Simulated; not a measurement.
# Charge state 0 of V_C (site 2) in SiC (P6_3mc)

One charge state (0) of a vacancy in SiC (P6_3mc), run in a cell of 108 host atoms with 1 C taken out.

Main program and level: unnamed code; plane-wave PAW DFT, r2SCAN; relaxation and single points of a defect supercell.

**1. Set-up**

The cell holds 107 atoms: 54 Si and 53 C. Its edges and angles: a = 9.236 Å, b = 9.236 Å, c = 15.108 Å, α = 90.0°, β = 90.0°, γ = 120.0°. It derives from SiC (space group P6_3mc). Nearest the centre at fractional (0.667, 0.667, 0.374): Si62 at 1.88 Å, Si98 at 1.88 Å, Si50 at 1.88 Å, Si101 at 1.89 Å, C70 at 3.08 Å, C105 at 3.08 Å, C58 at 3.08 Å, C8 at 3.08 Å.

Known beforehand: the electronic dielectric constant, (7.09, 7.09, 7.35), and the static one, (10.43, 10.43, 10.95), computed on the host (DFPT, PBEsol, on the r2SCAN cell), and a cell off the functional's own equilibrium shifts the ionic part.

The cell's shortest repeat is 9.2 Å.

**2. Relaxing the atoms, r2SCAN**

Each atom starts 0.05 Å or so off its site in a random direction: a symmetric start keeps its symmetry, and would miss off-centre moves and Jahn–Teller distortions. Forces are taken at one point at (¼, ¼, ¼).

Contents of q0.relax/input.yaml:

```yaml
crystal:
  lattice:
    - [3.07866498, 0.0, 0.0]
    - [-1.53933249, 2.66620208, 0.0]
    - [0.0, 0.0, 15.1078644]
  atoms:
    - { symbol: Si, position: [0.33333333, 0.66666667, 0.8329854] }
    - { symbol: Si, position: [0.66666667, 0.33333333, 0.3329854] }
    - { symbol: Si, position: [0.66666667, 0.33333333, 0.66650102] }
    - { symbol: Si, position: [0.33333333, 0.66666667, 0.16650102] }
    - { symbol: Si, position: [0.0, 0.0, 0.49972248] }
    - { symbol: Si, position: [0.0, 0.0, 0.99972248] }
    - { symbol: C, position: [0.0, 0.0, 0.87436694] }
    - { symbol: C, position: [0.0, 0.0, 0.37436694] }
    - { symbol: C, position: [0.33333333, 0.66666667, 0.70799668] }
    - { symbol: C, position: [0.66666667, 0.33333333, 0.20799668] }
    - { symbol: C, position: [0.66666667, 0.33333333, 0.54152848] }
    - { symbol: C, position: [0.33333333, 0.66666667, 0.04152848] }
  supercell: [3, 3, 1]
  defects: [{ vacancy: 103 }]
basis:
  ecutwfc: 500
  xc_grid: 2
hamiltonian:
  xc: r2scan
  pseudopotentials: { kind: paw, paw: { folder: soft_1 } }
kpoints:
  mp_grid: { grid: [1, 1, 1], shift: [0.25, 0.25, 0.25] }
scf:
  occupations: { method: fixed }
  max_iter: 80
output:
  forces: true
  charged_corrections:
    epsilon: [7.09, 7.09, 7.35]
    static_epsilon: [10.43, 10.43, 10.95]
relax:
  f_tol: 0.02
  max_steps: 80
  random_displacement: { amplitude: 0.05, seed: 7414 }
checkpoint:
  write: "../q0.relax.run"
  compress: false
  write_wavefunctions: true
  write_every: 100000
```

Run with:

```console
$ dft run input.yaml --threads 8 --pin off --max-ram 15073MiB --backend cpu --events-out ev --progress --plain --runs-dir out
```

Numbers of over 12 decimals in the logs are rounded to 6 here.

The program printed:

```text
[... repeated set-up lines and file paths are left out, and long positions are rounded to six places ...]
Engine: dft, aarch64-unknown-linux-gnu
Pseudopotentials: kind: paw
Pseudopotential: Si, paw, valence charge 4, recommended cutoff 500 eV (meta_gga), soft_1/Si.paw
Pseudopotential: C, paw, valence charge 4, recommended cutoff 500 eV (meta_gga), soft_1/C.paw
Functional definition: r2SCAN
  parameter k0 = 0.174
  parameter k1 = 0.065
  parameter a1 = 4.9479
  exchange = r2scan_x(k0 = k0, k1 = k1, a1 = a1)
  correlation = r2scan_c
Crystal: 107 atoms, lattice volume = 1116.095 Å³
Basis set: ecut = 500 eV, 28399 PW (Γ), exchange–correlation on 144×144×240 points (8 copies of the dense FFT grid, shifted against one another)
Bands: 321, of which v1, the nominal top of the filled ones, is band 214 counted from 1 (213 counted from 0)
Symmetry: 1 space group operations
k-points: 1
Non-local potential: Si, projectors of the file, l = 0: 2, l = 1: 2, l = 2: 1
Non-local potential: C, projectors of the file, l = 0: 2, l = 1: 2, l = 2: 1
PAW form: soft (Blöchl's): semilocal exchange-correlation on the pseudo side does not see the compensation charge
PAW frozen core: Si, regenerated for the run's functional (the file was generated under x = pbe(κ = 0.804, μ = 0.219515), c = pbe(β = 0.066725))
PAW frozen core: C, regenerated for the run's functional (the file was generated under x = pbe(κ = 0.804, μ = 0.219515), c = pbe(β = 0.066725))
PAW one-centre angular grid: Si, 302 points (default); XC on 160 Gauss nodes
PAW one-centre angular grid: C, 302 points (default); XC on 219 of its mesh's 2255 points in the sphere
Initial density: superposition of atomic densities (chi_scale 0.1, normalization cell, long waves kept (reshape's long-wave potential 0.14 eV rms))
Initial wavefunctions: pseudopotential atomic-orbital guess
Functional: x = r2scan, c = r2scan; τ floored in thin density (d = 2e-4 eV/Å³)
SCF iter   1: F=—  HF=-47932.534392 eV  |F-HF|=—  |Δ(HF+E_count)|=         —  Δρ=1.31e-1  dr2=2.38e2  dr2_τ=2.70e1  ethr=3.10e-3  ⟨swp⟩=5.0  Hψ=1104  notcnv=0  defer=105
preconditioner: auto → Resta (q_TF=auto, 2.325 Å⁻¹)  ε∞=3.9  [insulator: Δε(μ)=0.163 eV  Ē_g=13.567 eV  n_scr=244 (ndim 8)  ℏωp=23.0 eV  f_vac=0.000  ε∞_Penn≈3.9]
SCF iter   2: F=—  HF=-47873.378243 eV  |F-HF|=—  |Δ(HF+E_count)|=    5.92e1  Δρ=4.81e-2  dr2=2.42e1  dr2_τ=2.73e0  ethr=3.10e-3  ⟨swp⟩=3.0  Hψ=669  notcnv=0  defer=105
SCF iter   3: F=—  HF=-47874.974330 eV  |F-HF|=—  |Δ(HF+E_count)|=    1.60e0  Δρ=1.92e-2  dr2=3.34e0  dr2_τ=8.82e-2  ethr=3.10e-3  ⟨swp⟩=3.0  Hψ=491  notcnv=0  defer=105
SCF iter   4: F=—  HF=-47876.007405 eV  |F-HF|=—  |Δ(HF+E_count)|=    1.03e0  Δρ=1.09e-2  dr2=4.52e0  dr2_τ=4.46e-2  ethr=7.79e-4  ⟨swp⟩=4.0  Hψ=350  notcnv=0  defer=105
SCF iter   5: F=—  HF=-47875.404647 eV  |F-HF|=—  |Δ(HF+E_count)|=   6.03e-1  Δρ=3.08e-3  dr2=2.36e-1  dr2_τ=2.20e-3  ethr=7.79e-4  ⟨swp⟩=3.0  Hψ=334  notcnv=0  defer=105
SCF iter   6: F=—  HF=-47875.400308 eV  |F-HF|=—  |Δ(HF+E_count)|=   4.34e-3  Δρ=2.12e-3  dr2=1.20e-1  dr2_τ=1.55e-3  ethr=5.51e-5  ⟨swp⟩=4.0  Hψ=399  notcnv=0  defer=105
SCF iter   7: F=—  HF=-47875.394688 eV  |F-HF|=—  |Δ(HF+E_count)|=   5.62e-3  Δρ=1.03e-3  dr2=2.91e-2  dr2_τ=1.23e-4  ethr=2.81e-5  ⟨swp⟩=2.0  Hψ=224  notcnv=0  defer=105
SCF iter   8: F=—  HF=-47875.393537 eV  |F-HF|=—  |Δ(HF+E_count)|=   1.15e-3  Δρ=1.65e-4  dr2=4.32e-4  dr2_τ=1.53e-5  ethr=6.81e-6  ⟨swp⟩=2.0  Hψ=224  notcnv=0  defer=105
SCF iter   9: F=—  HF=-47875.393191 eV  |F-HF|=—  |Δ(HF+E_count)|=   3.46e-4  Δρ=6.83e-5  dr2=7.55e-5  dr2_τ=1.48e-6  ethr=1.01e-7  ⟨swp⟩=2.0  Hψ=482  notcnv=0  defer=102
SCF iter  10: F=—  HF=-47875.393197 eV  |F-HF|=—  |Δ(HF+E_count)|=   5.34e-6  Δρ=4.22e-5  dr2=4.26e-5  dr2_τ=3.00e-7  ethr=1.76e-8  ⟨swp⟩=3.0  Hψ=422  notcnv=0  defer=103
SCF iter  11: F=-47875.393194 eV  HF=-47875.393196 eV  |F-HF|=1.77e-6  |Δ(HF+E_count)|=   1.06e-6  Δρ=1.09e-5  dr2=2.85e-6  dr2_τ=5.49e-8  ethr=2.34e-9  ⟨swp⟩=3.0  Hψ=915  notcnv=0
SCF 1 converged in 11 iterations: F = -47875.393194 eV  dr2 = 2.85e-6
  greatest PAW one-centre occupation: 0.670 electrons in one spin orbital (limit 2), on the C atom at site 42 (counted from 0), in its partial waves of l = 0
relax step   1: F+E_penalty+E_count = -47875.39319382 eV  Δ(F+E_penalty+E_count) = +0.000e0 eV  max|allowed force component| = 2.471e0 eV/Å  Δτ_max = 0.0000 Å  (11 SCF iters, dr2 threshold 1.00e-5 eV, accepted)
[... the SCF cycles and remarks between the steps are left out from here to the last step ...]
relax step   2: F+E_penalty+E_count = -47878.25811852 eV  Δ(F+E_penalty+E_count) = -2.865e0 eV  max|allowed force component| = 1.897e0 eV/Å  Δτ_max = 0.1214 Å  (6 SCF iters, dr2 threshold 1.00e-4 eV, accepted)
relax step   3: F+E_penalty+E_count = -47879.24969544 eV  Δ(F+E_penalty+E_count) = -9.916e-1 eV  max|allowed force component| = 4.239e-1 eV/Å  Δτ_max = 0.1354 Å  (6 SCF iters, dr2 threshold 1.00e-4 eV, accepted)
relax step   4: F+E_penalty+E_count = -47879.38711586 eV  Δ(F+E_penalty+E_count) = -1.374e-1 eV  max|allowed force component| = 2.189e-1 eV/Å  Δτ_max = 0.0489 Å  (5 SCF iters, dr2 threshold 1.12e-5 eV, accepted)
relax step   5: F+E_penalty+E_count = -47879.40205002 eV  Δ(F+E_penalty+E_count) = -1.493e-2 eV  max|allowed force component| = 7.435e-2 eV/Å  Δτ_max = 0.0235 Å  (5 SCF iters, dr2 threshold 3.00e-6 eV, accepted)
relax step   6: F+E_penalty+E_count = -47879.40316283 eV  Δ(F+E_penalty+E_count) = -1.113e-3 eV  max|allowed force component| = 1.375e-2 eV/Å  Δτ_max = 0.0052 Å  (4 SCF iters, dr2 threshold 6.38e-7 eV, accepted)
iter 1 solved again at ethr=6.76e-11 eV; its pass at ethr=3.10e-3 eV (dr2=2.89e-7 eV) is discarded
SCF iter   1: F=—  HF=-47879.403163 eV  |F-HF|=—  |Δ(HF+E_count)|=         —  Δρ=5.85e-6  dr2=2.89e-7  dr2_τ=1.72e-8  ethr=6.76e-11  ⟨swp⟩=1.0  Hψ=724  notcnv=0  defer=105
SCF iter   2: F=—  HF=-47879.403163 eV  |F-HF|=—  |Δ(HF+E_count)|=   8.43e-8  Δρ=3.53e-6  dr2=1.05e-7  dr2_τ=2.15e-9  ethr=6.76e-11  ⟨swp⟩=3.0  Hψ=384  notcnv=0  defer=105
SCF iter   3: F=-47879.403163 eV  HF=-47879.403163 eV  |F-HF|=3.20e-10  |Δ(HF+E_count)|=   6.89e-8  Δρ=6.48e-7  dr2=5.06e-9  dr2_τ=1.04e-9  ethr=2.34e-11  ⟨swp⟩=4.0  Hψ=914  notcnv=0
SCF 7 converged in 3 iterations: F = -47879.403163 eV  dr2 = 5.06e-9
relax step   7: F+E_penalty+E_count = -47879.40316289 eV  Δ(F+E_penalty+E_count) = -5.068e-8 eV  max|allowed force component| = 1.375e-2 eV/Å  Δτ_max = 0.0000 Å  (3 SCF iters, accepted)
NSCF: frozen V_eff on 1 k-points
the band table was solved once a step of the walk had ended and its energy, with any forces and stress, was formed, with the checks that follow a solve (1730 applications of the Hamiltonian). They found nothing against the state; [...]
iter 1 solved again at ethr=1.19e-12 eV; its pass at ethr=3.10e-3 eV (dr2=5.09e-9 eV) is discarded
SCF iter   1: F=—  HF=-47879.403163 eV  |F-HF|=—  |Δ(HF+E_count)|=         —  Δρ=6.49e-7  dr2=5.07e-9  dr2_τ=1.04e-9  ethr=1.19e-12  ⟨swp⟩=3.0  Hψ=1190  notcnv=0
SCF iter   2: F=-47879.403163 eV  HF=-47879.403163 eV  |F-HF|=8.44e-10  |Δ(HF+E_count)|=  9.09e-10  Δρ=3.54e-7  dr2=1.34e-9  dr2_τ=4.61e-11  ethr=1.19e-12  ⟨swp⟩=3.0  Hψ=661  notcnv=0
SCF 8 converged in 2 iterations: F = -47879.403163 eV  dr2 = 1.34e-9
NSCF: frozen V_eff on 1 k-points
the band table was solved once a step of the walk had ended and its energy, with any forces and stress, was formed, with the checks that follow a solve (1034 applications of the Hamiltonian). They found nothing against the state; [...]
SCF converged after 2 iterations
Free energy (F): -47879.403163 eV
Harris-Foulkes:  -47879.403163 eV  (|F-HF|=8.44e-10)
Internal energy: -47879.403163 eV  (E = F + TS)
E sigma→0 (E₀):  -47879.403163 eV
Fermi energy:    10.316031 eV
--- Per-component energies (eV) ---
  E_band       = 1335.301252
  E_kinetic    = 7107.567431
  E_local      = -5174.319409  (includes V_loc(G=0)·N_el)
  E_nonlocal   = 2356.149652
  E_hartree    = 1769.934944
  E_xc         = -5425.772069
  E_vxc        = -6290.758508  (∫ρ·V_xc dr)
  E_paw        = -33371.617747  (= ΣΔE_a)
  E_vpaw       = -495.689823  (= ΣTr[D̂ρ^β])
  E_aug_tail   = 0.000808  (compensation charges beyond the density's cutoff)
  E_vtau       = 292.481361  (kinetic-family band-sum trace: ∫τ·v_τ [+ j·A + Jᵃ·Aᵃ] dr)
  E_ewald      = -15135.906370
  E_core_change = -5.440403  (= ΣΔE_core)
  E_smearing   = -0.000000  (= −TS)
  E_closure    = 0.000000  (closes the sum)
  Σ components = -47879.403163   (vs F -47879.403163, Δ=0.00e0)
--- Forces (eV/Å), atoms counted from 1 ---
  atom   1  Si     0.00344741     0.00165803    -0.00258023
  atom   2  Si     0.00992618     0.00552941    -0.00157423
  [... 5 atoms left out ...]
  atom   8  C      0.00246659     0.00254945     0.00273884
  [... 41 atoms left out ...]
  atom  50  Si    -0.00121035     0.00051890     0.00280064
  [... 7 atoms left out ...]
  atom  58  C      0.00058213     0.00386656    -0.00560312
  [... 3 atoms left out ...]
  atom  62  Si     0.00814380     0.01181132    -0.01050307
  [... 5 atoms left out ...]
  atom  68  C     -0.00765072    -0.00424061     0.00640524
  [... 1 atom left out ...]
  atom  70  C      0.00112829    -0.00465579    -0.00275677
  [... 9 atoms left out ...]
  atom  80  C     -0.00340681    -0.00386879     0.00450360
  [... 17 atoms left out ...]
  atom  98  Si     0.00328533     0.00707277    -0.00496695
  [... 2 atoms left out ...]
  atom 101  Si     0.00384407    -0.00887692     0.01348502
  [... 3 atoms left out ...]
  atom 105  C      0.00197372     0.00181735    -0.00043744
  [... 2 atoms left out ...]
  max |Σ_I F_I| component: 2.84e-2 eV/Å
--- Band table (eV) ---
  k-point 0: bands = ["-6.4786", "-6.2137", "-6.0022", "-5.9597", [... 313 left out ...] "17.9937", "18.0028", "18.0364", "18.0495"]
--- Relaxed structure (7 steps of the walk, 7 accepted, 0 SCFs on fresh bases) ---
  F+E_penalty+E_count = -47879.40316289 eV   max|allowed force component| = 1.375e-2 eV/Å
  atoms:
    - { symbol: Si, position: [0.110987, 0.220821, 0.832681] }
    - { symbol: Si, position: [0.222693, 0.113101, 0.333123] }
    [... 5 atoms left out ...]
    - { symbol: C, position: [0.003362, 0.009574, 0.373788] }
    [... 41 atoms left out ...]
    - { symbol: Si, position: [0.555349, 0.449037, 0.346718] }
    [... 7 atoms left out ...]
    - { symbol: C, position: [0.560471, 0.455658, 0.215655] }
    [... 3 atoms left out ...]
    - { symbol: Si, position: [0.579941, 0.793410, 0.328474] }
    [... 5 atoms left out ...]
    - { symbol: C, position: [0.344431, 0.671009, 0.372638] }
    [... 1 atom left out ...]
    - { symbol: C, position: [0.559115, 0.784473, 0.205119] }
    [... 9 atoms left out ...]
    - { symbol: C, position: [0.671193, 0.008775, 0.374386] }
    [... 17 atoms left out ...]
    - { symbol: Si, position: [0.881107, 0.794622, 0.327491] }
    [... 2 atoms left out ...]
    - { symbol: Si, position: [0.650422, 0.639987, 0.495107] }
    [... 3 atoms left out ...]
    - { symbol: C, position: [0.892819, 0.785045, 0.204292] }
    [... 2 atoms left out ...]
```

The job ended after 3.7 min (8 threads of Arm Neoverse N1, shared host; peak memory 3 GiB).

Step by step:

| step | energy less that of the first step (eV) | largest force component (eV/Å) |
| --- | --- | --- |
| 1 | 0.0000 | 2.4711 |
| 2 | -2.8649 | 1.8965 |
| 3 | -3.8565 | 0.4239 |
| 4 | -3.9939 | 0.2189 |
| 5 | -4.0089 | 0.0744 |
| 6 | -4.0100 | 0.0138 |
| 7 | -4.0100 | 0.0137 |

The atoms that moved most (Å, from the sites as typed, ahead of the random displacement, the mean shift of all atoms taken out):

| atom | dx | dy | dz | length |
| --- | --- | --- | --- | --- |
| Si101 | -0.024 | -0.212 | -0.067 | 0.224 |
| Si98 | -0.147 | 0.136 | -0.080 | 0.216 |
| Si50 | -0.021 | 0.038 | 0.210 | 0.215 |
| Si62 | 0.155 | 0.127 | -0.066 | 0.211 |
| C58 | -0.004 | 0.091 | 0.118 | 0.149 |
| C59 | -0.007 | -0.123 | 0.074 | 0.144 |
| C106 | -0.049 | -0.063 | -0.070 | 0.106 |
| C32 | -0.094 | 0.039 | -0.025 | 0.105 |

The largest force component ends at 0.0137 eV/Å, within the tolerance of 0.02 eV/Å. The energy fell by 4.01 eV, counted from the randomly displaced start.

The atoms nearest to the centre after the run:

| atom | distance (Å) |
| --- | --- |
| Si50 | 1.790 |
| Si101 | 1.837 |
| Si62 | 1.852 |
| Si98 | 1.866 |
| C58 | 2.932 |
| C32 | 2.982 |
| C106 | 2.985 |
| C68 | 2.997 |
| C71 | 3.012 |

(Continued in part 2 of 2.)

[Logs are printed without paths, hosts, clocks, repeated set-up lines and the standing remarks that a program may print on its own settings, such as how far it seeks lower states.]

[Hosts, paths, dates, database ids (printed as entryN), source tags and the programs' standing remarks are cut or masked in the printed files.]

[A defect's name tells the site on which it was built; relaxed atoms can leave that site.]

[For some hosts the program warned that the k-mesh of the response run may be too coarse for force constants and the static dielectric constant; such warnings are not shown here.]
